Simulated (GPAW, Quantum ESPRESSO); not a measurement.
# Core-hole calculation of the Ti K edge in TiRu (Pm-3m), part 2 of 2

Do two independent programs agree on the Ti K edge of TiRu (Pm-3m)? The same cell and functional are run with XSpectra and with GPAW.

Quantum ESPRESSO 7.5 and GPAW 26.7.0; core-hole supercells, plane-wave PAW LDA.

So far. Step 8 (Spectrum with XCH, Ti atom 2 (Quantum ESPRESSO)): The total-energy difference is 4971.32 eV. One term is added: -22.68 eV, since the hole is spin-paired here and a spin-polarised one costs that much less in the free atom (computed apart). The photon energy is then 4948.64 eV. The tabulated edge of the element is 4966 eV. The functional leaves an error in such absolute values: in the free atom LDA prices this hole 13.2 eV below PBE (computed apart), and PBE is itself good to a few eV.

## (12) Spectrum without a core hole, Ti atom 2 (GPAW)

This cheap baseline ignores the attraction of the hole: it shows the absorber's empty states as they are in the ground state. The data set with a hole of occupation 0 only carries the core orbital.

Contents of xas.py:

```python
import numpy as np
from ase import Atoms
from ase.parallel import parprint, paropen
from gpaw import GPAW, PW, FermiDirac, Mixer, MixerDif, setup_paths
from gpaw.test import gen
setup_paths.insert(0, '.')
gen('Ti', name='nch1s', xcname='LDA', corehole=(1, 0, 0), write_xml=True)
from gpaw.mpi import world
world.barrier()

atoms = Atoms('RuTi',
    cell=[[3.067, 0, 0],
     [0, 3.067, 0],
     [0, 0, 3.067]],
    scaled_positions=[[0, 0, 0],
     [0.5, 0.5, 0.5]],
    pbc=True)
atoms.calc = calc = GPAW(legacy_gpaw=True, mode=PW(500), xc='LDA', setups={1: 'nch1s'},
    kpts={'size': (11, 11, 11), 'gamma': True}, occupations=FermiDirac(0.1),
    charge=0, mixer=Mixer(0.1, 5, 50), maxiter=150,
    convergence={'density': 0.0001}, txt='scf.txt')
energy = atoms.get_potential_energy() + calc.get_reference_energy()
ef = calc.get_fermi_level()
out = dict(energy=energy, fermi=ef, forces=atoms.get_forces().tolist())
parprint(f'all-electron energy {energy:.4f} eV, Fermi level {ef:.4f} eV')
ev = np.array([[calc.get_eigenvalues(k, s) for k in range(len(calc.get_ibz_k_points()))] for s in range(calc.get_number_of_spins())])
out['homo'], out['lumo'], out['counts'] = ev[ev < ef].max(), ev[ev > ef].min(), sorted(set((ev < ef).sum((0, 2)).tolist()))
out['filled'] = (ev[:, 0] < ef).sum(1).tolist()

from ase.units import Ha
from gpaw.xas import dipole_matrix_elements
nb = int(calc.get_number_of_electrons() / 2) + 31
top = nb
nscf = calc.fixed_density(kpts={'size': (10, 10, 10), 'gamma': True},
    convergence={'eigenstates': 1.0}, txt='nscf.txt')
nscf.diagonalize_full_hamiltonian(nbands=nb)
cell = atoms.cell.array
ops = [cell.T @ U.T @ np.linalg.inv(cell.T) for U in nscf.wfs.kd.symmetry.op_scc]
E = np.arange(-25, 34, 0.1)
fwhm = np.interp(E, [4, 25], [0.94, 3.5])
Y, X, zero, highest = 0, 0, 1e9, 1e9
for spin in range(nscf.get_number_of_spins()):
    wfs = nscf.wfs
    A = dipole_matrix_elements(wfs.setups[1])
    eps = np.zeros((wfs.kd.nibzkpts, nb))
    d = np.zeros((3, A.shape[1], wfs.kd.nibzkpts, nb), complex)
    for kpt in wfs.kpt_u:
        if kpt.s == spin and 1 in kpt.P_ani:
            eps[kpt.k] = kpt.eps_n * Ha
            d[:, :, kpt.k] = (kpt.weight * wfs.nspins / 2) ** 0.5 * np.inner(A, kpt.P_ani[1])
    world.sum(eps)
    world.sum(d)
    T = np.einsum('amkn,bmkn->abkn', d, d.conj()).real
    T = sum(np.einsum('ai,ijkn,bj->abkn', R, T, R) for R in ops) / len(ops)
    empty = eps > ef
    zero, highest = min(zero, eps[empty].min()), min(highest, eps[:, top - 1].min())
    lines = [(eps, T, empty)] if spin == 0 else lines + [(eps, T, empty)]
for eps, T, empty in lines:
    f = np.einsum('aakn->akn', T).reshape(3, -1)
    x = eps.ravel() - zero
    w = np.interp(x, E, fwhm) / 2.35482
    g = np.exp(-0.5 * ((E[:, None] - x) / w) ** 2) / (w * (2 * np.pi) ** 0.5)
    Y = Y + (f * empty.ravel()) @ g.T
    X = X + (f * ~empty.ravel()) @ g.T
out.update(E=E.round(2).tolist(), xas=Y.tolist(), xes=X.tolist(), zero=zero, valid=highest - zero, nk=len(eps), nb=nb)
for i in range(0, len(E), 10):
    parprint(f'{E[i]:7.2f}', *(f'{v:10.3e}' for v in Y[:, i]))
import json
with paropen('out.json', 'w') as f:
    json.dump(out, f)
```

Started as:

```
$ OMP_NUM_THREADS=1 mpirun -n 4 gpaw python xas.py
```

The Ti K spectrum, Ti atom 2, no core hole (energy from the lowest empty level; intensity scaled to a mean of 1 over the first 20 eV):

```csv
E (eV),intensity
-2.0,0.00
-1.5,0.00
-1.0,0.00
-0.5,0.02
0.0,0.13
0.5,0.35
1.0,0.59
1.5,0.82
2.0,0.73
2.5,0.43
3.0,0.33
3.5,0.37
4.0,0.56
4.5,0.69
5.0,0.74
5.5,0.77
6.0,0.82
6.5,0.78
7.0,0.70
7.5,0.66
8.0,0.57
8.5,0.47
9.0,0.51
9.5,0.66
10.0,0.84
10.5,1.02
11.0,1.18
11.5,1.29
12.0,1.39
12.5,1.48
13.0,1.54
13.5,1.57
14.0,1.55
14.5,1.47
15.0,1.36
15.5,1.27
16.0,1.23
16.5,1.27
17.0,1.38
17.5,1.51
18.0,1.62
18.5,1.65
19.0,1.59
19.5,1.45
20.0,1.28
20.5,1.10
21.0,0.96
21.5,0.87
22.0,0.81
22.5,0.80
23.0,0.81
23.5,0.83
24.0,0.87
24.5,0.91
25.0,0.96
25.5,1.00
26.0,1.03
26.5,1.04
27.0,1.03
27.5,1.00
28.0,0.95
28.5,0.89
29.0,0.84
29.5,0.80
30.0,0.76
30.5,0.75
31.0,0.75
31.5,0.76
32.0,0.78
```

Main maxima below 30 eV (height): 1.6 eV (0.84), 6.1 eV (0.83), 13.6 eV (1.57), 18.4 eV (1.65) and 26.5 eV (1.04). 

The same matrix elements for filled bands give the Ti K emission of Ti atom 2 (ground-state approximation; energy from the lowest empty level, largest value 1):

```csv
E (eV),emission
-24.00,0.00
-23.25,0.00
-22.50,0.00
-21.75,0.00
-21.00,0.00
-20.25,0.00
-19.50,0.00
-18.75,0.00
-18.00,0.00
-17.25,0.00
-16.50,0.00
-15.75,0.00
-15.00,0.00
-14.25,0.00
-13.50,0.00
-12.75,0.00
-12.00,0.00
-11.25,0.00
-10.50,0.00
-9.75,0.00
-9.00,0.00
-8.25,0.00
-7.50,0.00
-6.75,0.02
-6.00,0.08
-5.25,0.27
-4.50,0.67
-3.75,0.85
-3.00,0.97
-2.25,0.89
-1.50,0.85
-0.75,0.60
0.00,0.19
0.75,0.01
1.50,0.00
2.25,0.00
3.00,0.00
```

Emission maxima: -3.2 eV (1.00).

## (13) Reference energy of the supercell (GPAW)

Total energies of two programs can't be mixed, so the cell and mesh of GPAW's hole run get a reference energy of their own.

Contents of scf.py:

```python
import numpy as np
from ase import Atoms
from ase.parallel import parprint, paropen
from gpaw import GPAW, PW, FermiDirac, Mixer, MixerDif, setup_paths
from gpaw.test import gen
setup_paths.insert(0, '.')
gen('Ti', name='nch1s', xcname='LDA', corehole=(1, 0, 0), write_xml=True)
from gpaw.mpi import world
world.barrier()

atoms = Atoms('Ru8Ti8',
    cell=[[6.134, 0, 0],
     [0, 6.134, 0],
     [0, 0, 6.134]],
    scaled_positions=[[0, 0, 0],
     [0, 0, 0.5],
     [0, 0.5, 0],
     [0.5, 0, 0],
     [0, 0.5, 0.5],
     [0.5, 0, 0.5],
     [0.5, 0.5, 0],
     [0.5, 0.5, 0.5],
     [0.25, 0.25, 0.25],
     [0.25, 0.25, 0.75],
     [0.25, 0.75, 0.25],
     [0.75, 0.25, 0.25],
     [0.25, 0.75, 0.75],
     [0.75, 0.25, 0.75],
     [0.75, 0.75, 0.25],
     [0.75, 0.75, 0.75]],
    pbc=True)
atoms.calc = calc = GPAW(legacy_gpaw=True, mode=PW(500), xc='LDA', setups={8: 'nch1s'},
    kpts={'size': (4, 4, 4), 'gamma': True}, occupations=FermiDirac(0.1),
    charge=0, mixer=Mixer(0.1, 5, 50), maxiter=150,
    convergence={'density': 0.0001}, txt='scf.txt')
energy = atoms.get_potential_energy() + calc.get_reference_energy()
ef = calc.get_fermi_level()
out = dict(energy=energy, fermi=ef, forces=atoms.get_forces().tolist())
parprint(f'all-electron energy {energy:.4f} eV, Fermi level {ef:.4f} eV')
ev = np.array([[calc.get_eigenvalues(k, s) for k in range(len(calc.get_ibz_k_points()))] for s in range(calc.get_number_of_spins())])
out['homo'], out['lumo'], out['counts'] = ev[ev < ef].max(), ev[ev > ef].min(), sorted(set((ev < ef).sum((0, 2)).tolist()))
out['filled'] = (ev[:, 0] < ef).sum(1).tolist()
import json
with paropen('out.json', 'w') as f:
    json.dump(out, f)
```

Started as:

```
$ OMP_NUM_THREADS=1 mpirun -n 4 gpaw python scf.py
```

Reference energy: -1170537.884 eV with the cores included.

## (14) Spectrum with XCH, Ti atom 2 (GPAW)

The holes are 6.1 Å apart. The excited electron is kept in the cell, where it fills the lowest empty states and screens the hole. After the field has converged, empty bands are computed with the density fixed and the dipole matrix elements are summed.

xas.py, as its differences from that of step 12:

```diff
@@ -6,3 +6,3 @@
 setup_paths.insert(0, '.')
-gen('Ti', name='nch1s', xcname='LDA', corehole=(1, 0, 0), write_xml=True)
+gen('Ti', name='fch1s', xcname='LDA', corehole=(1, 0, 1), write_xml=True)
 from gpaw.mpi import world
@@ -10,12 +10,26 @@
 
-atoms = Atoms('RuTi',
-    cell=[[3.067, 0, 0],
-     [0, 3.067, 0],
-     [0, 0, 3.067]],
+atoms = Atoms('Ru8Ti8',
+    cell=[[6.134, 0, 0],
+     [0, 6.134, 0],
+     [0, 0, 6.134]],
     scaled_positions=[[0, 0, 0],
-     [0.5, 0.5, 0.5]],
+     [0, 0, 0.5],
+     [0, 0.5, 0],
+     [0.5, 0, 0],
+     [0, 0.5, 0.5],
+     [0.5, 0, 0.5],
+     [0.5, 0.5, 0],
+     [0.5, 0.5, 0.5],
+     [0.25, 0.25, 0.25],
+     [0.25, 0.25, 0.75],
+     [0.25, 0.75, 0.25],
+     [0.75, 0.25, 0.25],
+     [0.25, 0.75, 0.75],
+     [0.75, 0.25, 0.75],
+     [0.75, 0.75, 0.25],
+     [0.75, 0.75, 0.75]],
     pbc=True)
-atoms.calc = calc = GPAW(legacy_gpaw=True, mode=PW(500), xc='LDA', setups={1: 'nch1s'},
-    kpts={'size': (11, 11, 11), 'gamma': True}, occupations=FermiDirac(0.1),
-    charge=0, mixer=Mixer(0.1, 5, 50), maxiter=150,
+atoms.calc = calc = GPAW(legacy_gpaw=True, mode=PW(500), xc='LDA', setups={8: 'fch1s'},
+    kpts={'size': (4, 4, 4), 'gamma': True}, occupations=FermiDirac(0.1),
+    charge=-1, mixer=Mixer(0.1, 5, 50), maxiter=150,
     convergence={'density': 0.0001}, txt='scf.txt')
@@ -31,10 +45,9 @@
 from gpaw.xas import dipole_matrix_elements
-nb = int(calc.get_number_of_electrons() / 2) + 31
-top = nb
-nscf = calc.fixed_density(kpts={'size': (10, 10, 10), 'gamma': True},
-    convergence={'eigenstates': 1.0}, txt='nscf.txt')
-nscf.diagonalize_full_hamiltonian(nbands=nb)
+nb = int(calc.get_number_of_electrons() / 2) + 220
+top, nb = nb, nb + 8 + nb // 12
+nscf = calc.fixed_density(kpts={'size': (5, 5, 5), 'gamma': True}, nbands=nb,
+    convergence={'bands': top, 'eigenstates': 1e-5}, maxiter=60, txt='nscf.txt')
 cell = atoms.cell.array
 ops = [cell.T @ U.T @ np.linalg.inv(cell.T) for U in nscf.wfs.kd.symmetry.op_scc]
-E = np.arange(-25, 34, 0.1)
+E = np.arange(-6, 34, 0.1)
 fwhm = np.interp(E, [4, 25], [0.94, 3.5])
@@ -43,3 +56,3 @@
     wfs = nscf.wfs
-    A = dipole_matrix_elements(wfs.setups[1])
+    A = dipole_matrix_elements(wfs.setups[8])
     eps = np.zeros((wfs.kd.nibzkpts, nb))
@@ -47,5 +60,5 @@
     for kpt in wfs.kpt_u:
-        if kpt.s == spin and 1 in kpt.P_ani:
+        if kpt.s == spin and 8 in kpt.P_ani:
             eps[kpt.k] = kpt.eps_n * Ha
-            d[:, :, kpt.k] = (kpt.weight * wfs.nspins / 2) ** 0.5 * np.inner(A, kpt.P_ani[1])
+            d[:, :, kpt.k] = (kpt.weight * wfs.nspins / 2) ** 0.5 * np.inner(A, kpt.P_ani[8])
     world.sum(eps)
```

Started as:

```
$ OMP_NUM_THREADS=1 mpirun -n 4 gpaw python xas.py
```

The Ti K spectrum, Ti atom 2, excited-electron core hole (neutral cell) (energy from the lowest empty level; intensity scaled to a mean of 1 over the first 20 eV):

```csv
E (eV),intensity
-2.00,0.00
-1.25,0.00
-0.50,0.05
0.25,0.32
1.00,0.62
1.75,0.62
2.50,0.40
3.25,0.35
4.00,0.62
4.75,0.71
5.50,0.80
6.25,0.76
7.00,0.66
7.75,0.55
8.50,0.48
9.25,0.71
10.00,1.02
10.75,1.26
11.50,1.40
12.25,1.53
13.00,1.61
13.75,1.56
14.50,1.39
15.25,1.24
16.00,1.24
16.75,1.39
17.50,1.56
18.25,1.56
19.00,1.39
19.75,1.14
20.50,0.92
21.25,0.80
22.00,0.77
22.75,0.78
23.50,0.83
24.25,0.89
25.00,0.95
25.75,1.00
26.50,1.00
27.25,0.95
28.00,0.87
28.75,0.79
29.50,0.74
30.25,0.73
31.00,0.75
31.75,0.78
```

Main maxima below 30 eV (height): 1.4 eV (0.68), 5.8 eV (0.82), 13.1 eV (1.61), 17.9 eV (1.59) and 26.1 eV (1.00). 

The total-energy difference is 4970.15 eV. With the free-atom term of -22.68 eV for this edge, the photon energy is 4947.47 eV.

## (15) The two programs side by side

The line shapes differ (Lorentzian half width 0.47 eV up to 4 eV, rising linearly to 1.75 eV at 25 eV (not a setting of the program: the run's 0.47 eV curve was folded afterwards with a further Lorentzian above 4 eV), against Gaussian full width 0.94 eV up to 4 eV, rising linearly to 3.5 eV at 25 eV), so both get a further Gaussian of 1.5 eV full width before they are compared; the Lorentzian tails remain.

```csv
E (eV),XSpectra,GPAW
-2.00,0.07,0.00
-1.25,0.09,0.02
-0.50,0.16,0.12
0.25,0.27,0.33
1.00,0.38,0.52
1.75,0.44,0.55
2.50,0.43,0.45
3.25,0.45,0.44
4.00,0.55,0.57
4.75,0.64,0.70
5.50,0.68,0.76
6.25,0.70,0.74
7.00,0.69,0.66
7.75,0.66,0.57
8.50,0.70,0.57
9.25,0.83,0.74
10.00,1.01,1.00
10.75,1.19,1.23
11.50,1.32,1.39
12.25,1.43,1.51
13.00,1.49,1.56
13.75,1.50,1.52
14.50,1.46,1.39
15.25,1.41,1.29
16.00,1.41,1.29
16.75,1.47,1.39
17.50,1.54,1.50
18.25,1.53,1.50
19.00,1.42,1.36
19.75,1.28,1.15
20.50,1.15,0.95
21.25,1.07,0.83
22.00,1.02,0.79
22.75,1.00,0.79
23.50,1.02,0.83
24.25,1.05,0.89
25.00,1.08,0.94
25.75,1.09,0.98
26.50,1.09,0.98
27.25,1.08,0.94
28.00,1.05,0.87
28.75,1.02,0.80
29.50,1.00,0.75
30.25,1.01,0.74
31.00,1.04,0.76
31.75,1.06,0.78
```

```csv
,XSpectra,GPAW
k mesh of the spectrum,4×4×4,5×5×5
cutoff (eV),707,500
"highest intensity below 24 eV after the common broadening, eV (height)",17.7 (1.55),13.1 (1.56)
"zero, corrected photon energy (eV)",4948.6,4947.5
"core time, hole field and spectrum",21 min,-
```

## (16) With and without the hole

XSpectra's curves. Both curves are counted from their own zero, so only the shift of weight within the empty states shows.

```csv
E (eV),no hole,XCH
-2.0,0.04,0.04
-1.0,0.07,0.06
0.0,0.21,0.19
1.0,0.36,0.38
2.0,0.51,0.41
3.0,0.35,0.32
4.0,0.42,0.48
5.0,0.62,0.59
6.0,0.65,0.61
7.0,0.70,0.69
8.0,0.52,0.47
9.0,0.57,0.67
10.0,0.72,0.87
11.0,1.22,1.33
12.0,1.19,1.39
13.0,1.64,1.52
14.0,1.59,1.75
15.0,1.47,1.35
16.0,1.41,1.15
17.0,1.34,1.64
18.0,1.96,2.06
19.0,1.72,1.59
20.0,1.54,1.18
21.0,1.01,0.93
22.0,1.01,0.88
23.0,0.98,0.91
24.0,0.86,1.03
25.0,1.40,1.28
26.0,1.23,1.19
27.0,1.08,1.15
28.0,1.31,1.13
29.0,1.04,0.98
30.0,0.84,0.84
31.0,0.95,1.14
32.0,1.09,1.18
```

With each curve scaled to its own mean, the area from −2 to 6 eV with the hole is 2.8 against 2.9, and the centre of weight from −1 to 20 eV moves by -0.1 eV (first and strongest maxima below 20 eV: 1.8 eV (0.51), 7.2 eV (0.71), 14.3 eV (1.70), 18.4 eV (2.17) and 19.6 eV (1.79) without the hole, 1.6 eV (0.43), 6.9 eV (0.69), 12.6 eV (1.72), 14.0 eV (1.76) and 17.9 eV (2.08) with it), a small effect on these measures.

## (17) Summary of results

```yaml
absorber_and_edge: Ti K, atom 2 of the ground-state input (counted from 1)
surroundings: 8 Ru at 2.66 Å and 6 Ti at 3.07 Å (cube and octahedron, as in bcc, site symmetry m-3m)
highest_intensity_below_24_ev_xspectra_narrow_line: 17.9 eV above the zero, height 2.08
photon_energy_of_the_zero_with_the_added_terms: 4948.6 eV (raw 4971.3 eV; LDA puts this hole about 13 eV below PBE, itself good to a few eV)
```

**Reading.** The two programs agree closely: 9 % r.m.s. remains over the first 14 eV after a relative shift of 0.0 eV, and their photon-energy zeros differ by 1.2 eV. In XSpectra the Ti K edge of atom 2, with 8 Ru at 2.66 Å and 6 Ti at 3.07 Å (cube and octahedron, as in bcc, site symmetry m-3m), has its highest intensity of the first 24 eV at 17.9 eV above the zero, near 4967 eV in photon energy (LDA puts this hole about 13 eV below PBE, itself good to a few eV), 2.1 times the mean level of the first 20 eV (Lorentzian half width 0.47 eV). In XSpectra: With each curve scaled to its own mean, the area from −2 to 6 eV with the hole is 2.8 against 2.9, and the centre of weight from −1 to 20 eV moves by -0.1 eV (first and strongest maxima below 20 eV: 1.8 eV (0.51), 7.2 eV (0.71), 14.3 eV (1.70), 18.4 eV (2.17) and 19.6 eV (1.79) without the hole, 1.6 eV (0.43), 6.9 eV (0.69), 12.6 eV (1.72), 14.0 eV (1.76) and 17.9 eV (2.08) with it), a small effect on these measures. In GPAW: With each curve scaled to its own mean, the area from −2 to 6 eV with the hole is 3.5 against 3.5, and the centre of weight from −1 to 20 eV moves by -0.1 eV (first and strongest maxima below 20 eV: 1.6 eV (0.84), 6.1 eV (0.83), 13.6 eV (1.57) and 18.4 eV (1.65) without the hole, 1.4 eV (0.68), 5.8 eV (0.82), 13.1 eV (1.61) and 17.9 eV (1.59) with it), a small effect on these measures. The quadrupole part peaks at 0.5 eV with 1.4 % of the dipole spectrum's mean level. 3 further runs of this session are left out of this account as redundant. Quadrupole 1s→3d transitions, which feed the pre-edge, are not in the dipole spectrum. The holes are only 6.1 Å apart, so the shape is probably not converged with cell size; no larger cell was run here. Lifetime broadening is put in by hand, and intensities beyond about 20 eV depend on it and on the partial waves. The structure is a published determination, not relaxed.

[Logs are printed without paths, hosts, clocks, repeated set-up lines and the standing remarks that a program may print on its own settings, such as how far it seeks lower states.]

[Hosts, paths, dates, database ids (printed as entryN), source tags and the programs' standing remarks are cut or masked in the printed files.]

[Lists of maxima count a maximum above −3 eV only where it reaches 4 % of the highest in the window and stands out from its surroundings by 2 % of it (1.5 % where it reaches 55 %); shoulders and weaker maxima are passed over, and of the rest the first, up to two pre-edge ones and the few strongest are named.]
